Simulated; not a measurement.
# V_O in SnO2 (P4_2/mnm), charge +2, part 2 of 2

How does the lattice of SnO2 (P4_2/mnm) respond to V_O at charge +2, and which states lie at the filling edge? The model is a cell of 72 host atoms with 1 O taken out.

Plane-wave PAW DFT, PBEsol; relaxation and single points of a defect supercell at fixed charge in a uniform background.

So far: Set-up; Geometry, PBEsol.

**3. Single point on the relaxed structure**

Level of this step: plane-wave PAW DFT, PBEsol; single point of a charged defect supercell on the structure relaxed with PBEsol; PAW set soft_1.

The relaxed structure is kept and the sampling changed to a 2×2×2 shifted mesh. This run also reports how far each state near the gap is spread.

The sampling is now a 2×2×2 shifted mesh.

Contents of qp2.point/input.yaml:

```yaml
crystal:
  checkpoint: "../qp2.relax.run"
  host: checkpoint
total_charge: 2
basis:
  ecutwfc: 420
  xc_grid: 2
hamiltonian:
  xc: pbesol
  pseudopotentials: { kind: paw, paw: { folder: soft_1 }, xc_functional: pbe }
kpoints:
  mp_grid: { grid: [2, 2, 2], shift: [0.5, 0.5, 0.5] }
scf:
  occupations: { method: fermi_dirac, width: 0.01 }
  max_iter: 60
output:
  forces: true
  eigenvalues: true
  charged_corrections:
    epsilon: [4.6, 4.6, 4.91]
    static_epsilon: [13.48, 13.48, 10.41]
    defect_position: [0.403126, 0.59683, 0.5]
  eigenstates: { localisation: true }
  populations: true
  band_densities: [{ bands: [v1, v1] }, { bands: [c1, c1] }]
  write_density: true
  write_potential: true
  volumetric_format: npy
checkpoint:
  read: "../qp2.relax.run"
  write: "../qp2.point.run"
  compress: false
  write_wavefunctions: false
  write_every: 100000
```

Launch:

```console
> dft run input.yaml --threads 4 --pin off --max-ram 15073MiB --backend cpu --events-out ev --progress --plain --runs-dir out
```

Numbers of over 12 decimals in the logs are rounded to 6 here.

Log:

```text
[...]
crystal.checkpoint: the structure is that of <dir>, a `relax` run, at its step 5: its result, under pbesol at a charge of 2 e; 71 atoms read, 0 with a starting moment; crystal.structure_sha256 for this input is
[...]
Crystal: 71 atoms, lattice volume = 876.309 Å³
Basis set: ecut = 420 eV, 17113 PW (Γ), exchange–correlation on 128×128×144 points (8 copies of the dense FFT grid, shifted against one another)
Bands: 379, of which v1, the nominal top of the filled ones, is band 308 counted from 1 (307 counted from 0)
Symmetry: 1 space group operations
[...]
k-points: 4 of 8 (time reversal used)
[...]
Stability of the state it starts from, as read at its close in the unpolarized treatment: not read negative (Ritz values of 1 − χ₀K, real part plus size of imaginary part, from 1.1 to 1.3, by its mixing steps under no symmetry)
[...]
iter 1 solved again at ethr=1.43e-7 eV; its pass at ethr=3.10e-3 eV (dr2=8.81e-4 eV) is discarded
[...]
SCF iter   6: F=-169177.457460 eV  HF=-169177.457460 eV  |F-HF|=4.66e-10  |Δ(HF+E_count)|=   3.52e-8  Δρ=1.45e-6  dr2=1.76e-8  ethr=1.62e-11  ⟨swp⟩=7.0  Hψ=9651  notcnv=0
SCF 1 converged in 6 iterations: F = -169177.457460 eV  dr2 = 1.76e-8
[...]
SCF converged after 6 iterations
Free energy (F): -169177.457460 eV
[...]
Internal energy: -169177.457460 eV  (E = F + TS)
E sigma→0 (E₀):  -169177.457460 eV
Fermi energy:    9.767044 eV
[...]
--- Forces (eV/Å), atoms counted from 1 ---
  atom   1  Sn     0.00186226    -0.00135978     0.00027951
  atom   2  Sn     0.00355807    -0.00394462     0.00017855
  [... 9 atoms left out ...]
  atom  12  O     -0.00380837    -0.00219541     0.00083190
  [... 5 atoms left out ...]
  atom  18  O     -0.00535904    -0.00695267    -0.00085993
  [... 6 atoms left out ...]
  atom  25  Sn     0.00180113    -0.00284913    -0.00045297
  [... 1 atom left out ...]
  atom  27  O      0.00143163     0.00095295    -0.00400333
  [... 1 atom left out ...]
  atom  29  O     -0.00270656     0.00120494    -0.00297662
  [... 2 atoms left out ...]
  atom  32  O     -0.00060290     0.00320957     0.00247141
  [... 2 atoms left out ...]
  atom  35  O     -0.00196652    -0.00203850     0.00412230
  [... 10 atoms left out ...]
  atom  46  O      0.00793874    -0.00837127    -0.00004088
  [... 14 atoms left out ...]
  atom  61  Sn    -0.00219413     0.00862400     0.00495449
  [... 5 atoms left out ...]
  atom  67  Sn    -0.00862253     0.00308108    -0.00555225
  [... 4 atoms left out ...]
  max |Σ_I F_I| component: 3.94e-5 eV/Å
[...]
F Makov-Payne    = n/a  (the rows are of the electrons' constant alone; dft place-levels tells what screens the charge)
[...]
--- Band table (eV) ---
[...]
[... further k-points left out ...]
--- Löwdin populations: 71 sites ---
  site symbol       q [e]
     0     Sn     12.2699
     1     Sn     12.2595
  [... 9 atoms left out ...]
    11      O      6.7735
  [... 5 atoms left out ...]
    17      O      6.7734
  [... 6 atoms left out ...]
    24     Sn     12.2920
  [... 1 atom left out ...]
    26      O      6.7680
  [... 1 atom left out ...]
    28      O      6.7679
  [... 2 atoms left out ...]
    31      O      6.7679
  [... 2 atoms left out ...]
    34      O      6.7680
  [... 10 atoms left out ...]
    45      O      6.7538
  [... 14 atoms left out ...]
    60     Sn     12.2823
  [... 5 atoms left out ...]
    66     Sn     12.2823
  [... 4 atoms left out ...]
  spilling = 0.004763 (of n_electrons = 616.000000)
--- Band densities, each state counted as filled ---
  window                                       electrons  max residual (eV)  cut levels
  bands: [v1, v1]                               2.000000             1.6e-9           0
  bands: [c1, c1]                               2.000000             1.4e-4           0
```

The job ended after 1.9 min (4 threads of Arm Neoverse V2, shared host; peak memory 5.6 GiB; 7.4 min of CPU time).

In the SCF lines HF is the Harris–Foulkes energy and dr2 the Hartree energy of the density residual, in eV; the loop may stop once dr2 is under the threshold and the program's other checks hold. Hψ counts applications of the Hamiltonian.

Under PBEsol at a 2×2×2 shifted mesh the largest force component on this structure is 0.01 eV/Å.

From eigenstates.tsv, first k-point; energies on the run's zero. The participation number counts the atoms that a state is spread over, of 71; bands count from 0.

```
spin  band  energy (eV)  occupation  participation  largest share on  share
both   302        8.409        2.00           24.8               O44   0.07
both   303        8.491        2.00           24.9               O15   0.08
both   304        8.535        2.00           26.1               O59   0.08
both   305        8.551        2.00           24.5               O41   0.08
both   306        8.560        2.00           31.7               O65   0.06
both   307        8.852        2.00           40.9                O5   0.04
both   308       10.696        0.00           41.4              Sn61   0.07
both   309       11.836        0.00           35.1              Sn61   0.08
both   310       12.223        0.00           24.7              Sn25   0.15
both   311       12.481        0.00           38.4              Sn61   0.08
both   312       13.052        0.00           54.0               Sn7   0.04
```

Under PBEsol at the first k-point of a 2×2×2 shifted mesh, the highest filled state is spread over 41 of 71 atoms, and the lowest empty one, 1.84 eV above it, is spread over 41 of 71 atoms.

Valence electrons by atom (Löwdin), nearest atoms first, with the excess over far atoms of the same element, which can also hold differences between inequivalent host sites (the log counts sites from 0):

```
atom  distance from the centre (Å)  electrons  excess
Sn67                          2.29     12.282   0.022
Sn25                          2.29     12.292   0.031
Sn61                          2.29     12.282   0.022
 O46                          2.49      6.754  -0.028
 O32                          2.81      6.768  -0.014
 O35                          2.81      6.768  -0.014
 O27                          2.81      6.768  -0.014
 O29                          2.82      6.768  -0.014
```

Smooth density of the highest filled band in the ab plane at fractional z = 0.500, through the centre, with atoms of Sn and O within 0.45 Å of it.

Ten steps, logarithmic in the rise over the least value, from '0' (0.000 Å⁻³) to '9' (0.070 Å⁻³), each cell a mean:
```
004531001121000277521001100
246742000000025699631000000
367421000000136996420000000
244200000000025762000000000
011100000000012331000000000
000000000000000000000000000
100000000000000000000000122
200000000000000000000002564
310000000000000000000123897
300000000000000000000258986
000100000000000000000257841
013321000000000121000134420
026753100000000254200001100
348974100000013565200000001
589753100000025652100000002
478500000000013420000000002
244300000000000100000000001
111000000000000000000000000
100000000012210000000001121
100000000035431000000002454
200000001259842000000123786
200000013799741000000258875
000000014796110001000247731
001110012454100133211124420
```
Columns run along a (9.5 Å), rows up along b (9.5 Å). Atoms in or near the plane, at fractional coordinates: Sn at (0.25, 0.25), O at (0.40, 0.10), O at (0.09, 0.40), Sn at (0.23, 0.77), O at (0.09, 0.91), Sn at (0.75, 0.25), O at (0.90, 0.10), O at (0.59, 0.41), Sn at (0.75, 0.75), O at (0.90, 0.60), O at (0.60, 0.91).

Smooth density of the lowest empty band in the ab plane at fractional z = 0.500, through the centre, with atoms of Sn and O within 0.45 Å of it.

Values in Å⁻³, 13 rows by 16 columns, each cell a mean:
```
0.00 0.01 0.00 0.00 0.00 0.00 0.00 0.00 0.00 0.01 0.00 0.00 0.00 0.00 0.00 0.00
0.00 0.01 0.00 0.00 0.00 0.00 0.00 0.00 0.00 0.02 0.01 0.00 0.00 0.00 0.00 0.00
0.00 0.00 0.00 0.00 0.00 0.01 0.00 0.00 0.00 0.00 0.00 0.00 0.00 0.00 0.00 0.00
0.00 0.00 0.00 0.01 0.01 0.02 0.01 0.01 0.00 0.00 0.00 0.00 0.00 0.00 0.00 0.00
0.00 0.00 0.00 0.01 0.02 0.03 0.02 0.02 0.01 0.00 0.00 0.00 0.00 0.00 0.01 0.00
0.00 0.00 0.00 0.00 0.01 0.02 0.03 0.03 0.01 0.00 0.00 0.00 0.00 0.00 0.02 0.01
0.00 0.00 0.00 0.00 0.00 0.01 0.02 0.02 0.01 0.03 0.00 0.00 0.00 0.00 0.00 0.00
0.00 0.02 0.01 0.00 0.00 0.00 0.00 0.00 0.04 0.11 0.01 0.00 0.00 0.00 0.00 0.00
0.00 0.00 0.00 0.00 0.00 0.00 0.00 0.00 0.00 0.00 0.01 0.01 0.01 0.00 0.00 0.00
0.00 0.00 0.00 0.00 0.00 0.00 0.00 0.00 0.00 0.00 0.01 0.00 0.00 0.00 0.00 0.00
0.00 0.00 0.00 0.00 0.00 0.00 0.00 0.00 0.00 0.00 0.00 0.00 0.00 0.00 0.00 0.00
0.00 0.00 0.00 0.00 0.00 0.00 0.02 0.01 0.00 0.00 0.00 0.00 0.00 0.00 0.02 0.01
0.00 0.00 0.00 0.00 0.00 0.00 0.01 0.00 0.00 0.00 0.00 0.00 0.00 0.00 0.00 0.00
```
Columns run along a (9.5 Å), rows up along b (9.5 Å). Atoms in or near the plane, at fractional coordinates: Sn at (0.25, 0.25), O at (0.40, 0.10), O at (0.09, 0.40), Sn at (0.23, 0.77), O at (0.09, 0.91), Sn at (0.75, 0.25), O at (0.90, 0.10), O at (0.59, 0.41), Sn at (0.75, 0.75), O at (0.90, 0.60), O at (0.60, 0.91).

Valence density in the ab plane at fractional z = 0.500, through the centre, with atoms of Sn and O within 0.45 Å of it. It is the smooth field of the valence electrons, not physical close to the nuclei.

Values in units of 1e0 e/Å³, 13 rows by 16 columns, each cell a mean:
```
1.2 4.2 1.6 0.2 0.1 0.1 0.1 0.1 0.7 3.4 2.1 0.2 0.0 0.1 0.1 0.2
1.2 4.3 1.8 0.7 0.5 0.1 0.1 0.1 0.8 4.4 2.6 0.5 0.3 0.1 0.1 0.1
0.1 0.4 1.1 6.8 5.5 0.6 0.1 0.0 0.1 0.4 0.6 3.8 5.4 0.9 0.1 0.0
0.0 0.1 0.7 5.1 4.1 0.4 0.1 0.0 0.0 0.1 0.4 5.0 7.2 1.3 0.3 0.1
0.2 0.1 0.1 0.3 0.2 0.1 0.0 0.0 0.0 0.1 0.1 0.4 0.6 1.1 3.8 1.7
0.2 0.1 0.1 0.0 0.0 0.0 0.0 0.0 0.1 0.1 0.1 0.1 0.1 1.1 4.6 2.0
0.4 0.8 0.4 0.1 0.0 0.0 0.0 0.1 0.5 1.4 0.6 0.1 0.0 0.1 0.4 0.3
1.3 5.8 2.7 0.3 0.1 0.1 0.1 0.1 1.6 6.2 2.3 0.2 0.1 0.1 0.1 0.1
0.5 2.1 1.2 1.2 1.5 0.3 0.1 0.1 0.5 1.4 0.8 1.2 1.6 0.3 0.1 0.1
0.1 0.1 0.6 6.4 8.7 1.4 0.1 0.0 0.0 0.1 0.5 6.3 8.8 1.5 0.1 0.1
0.1 0.1 0.2 2.1 2.9 0.9 1.0 0.4 0.1 0.1 0.2 2.0 2.9 0.9 1.2 0.5
0.2 0.1 0.1 0.1 0.2 1.6 6.0 2.2 0.2 0.1 0.1 0.1 0.2 1.6 6.1 2.3
0.2 0.3 0.2 0.0 0.1 0.6 1.9 0.8 0.2 0.2 0.2 0.1 0.1 0.5 1.7 0.8
```
Columns run along a (9.5 Å), rows up along b (9.5 Å). Atoms in or near the plane, at fractional coordinates: Sn at (0.25, 0.25), O at (0.40, 0.10), O at (0.09, 0.40), Sn at (0.23, 0.77), O at (0.09, 0.91), Sn at (0.75, 0.25), O at (0.90, 0.10), O at (0.59, 0.41), Sn at (0.75, 0.75), O at (0.90, 0.60), O at (0.60, 0.91).

From the caveats of place-levels on the PBEsol run of this state at a 2×2×2 shifted mesh, each cut to its opening words:

- charge +2: it parts from the run at its places by a charge that spreads by about 2.7 Å along one vector (1.7 Å or more is wide), by its potential at epsilon [4.6, 4.6, [...]
- charge +2: its displacements don't fall off away from the defect: farther atoms stand 0.048 Å off the host's places

**4. Results**

- charge: +2
- total moment: none, the run has no spin polarisation
- energy gained in the first finished relaxation of this state as set up: 2.80 eV, from the randomly displaced start
- largest displacement from the ideal sites: 0.23 Å
- atoms nearest to the centre: Sn 2.29, Sn 2.29, Sn 2.29, O 2.49, O 2.81, O 2.81, O 2.81, O 2.82, O 2.85, O 2.85, O 2.85, O 2.86 Å
- highest filled state at the first k-point: spread over 41 of 71 atoms
- lowest empty state at the first k-point: 1.84 eV above it, spread over 41 of 71 atoms

At charge +2 the cell relaxes by 2.80 eV from its start (a figure that depends in part on that start) in its first finished relaxation; after the last one (PBEsol) atoms stand up to 0.23 Å from the ideal sites; at the first k-point the highest filled state is spread over 41 of 71 atoms and the lowest empty one lies 1.84 eV above it. place-levels (PBEsol) holds charge +2 at 0 μB, and puts (+2/+1) at 1.07 eV (no change of the lowest state) above the valence top, with a gap of 0.92 eV. The energy fell by 2.800 eV from the randomly displaced start; against the sites as typed, Sn25 ends farthest off, by 0.23 Å, once the mean shift is taken out. Against a neutral run at the same places, place-levels reads the difference in charge as wide (2.72 Å where it is widest against the cell, wide from 1.67 Å); the carrier so read can be that of either run. Keep in mind: PBEsol makes the gap too small and tends to spread out bound carriers; spin–orbit coupling, which can matter with heavy atoms, is left out.

[Logs are printed without paths, hosts, clocks, repeated set-up lines and the standing remarks that a program may print on its own settings, such as how far it seeks lower states.]

[Hosts, paths, dates, database ids (printed as entryN), source tags and the programs' standing remarks are cut or masked in the printed files.]

[A defect's name tells the site on which it was built; relaxed atoms can leave that site.]

[For some hosts the program warned that the k-mesh of the response run may be too coarse for force constants and the static dielectric constant; such warnings are not shown here.]
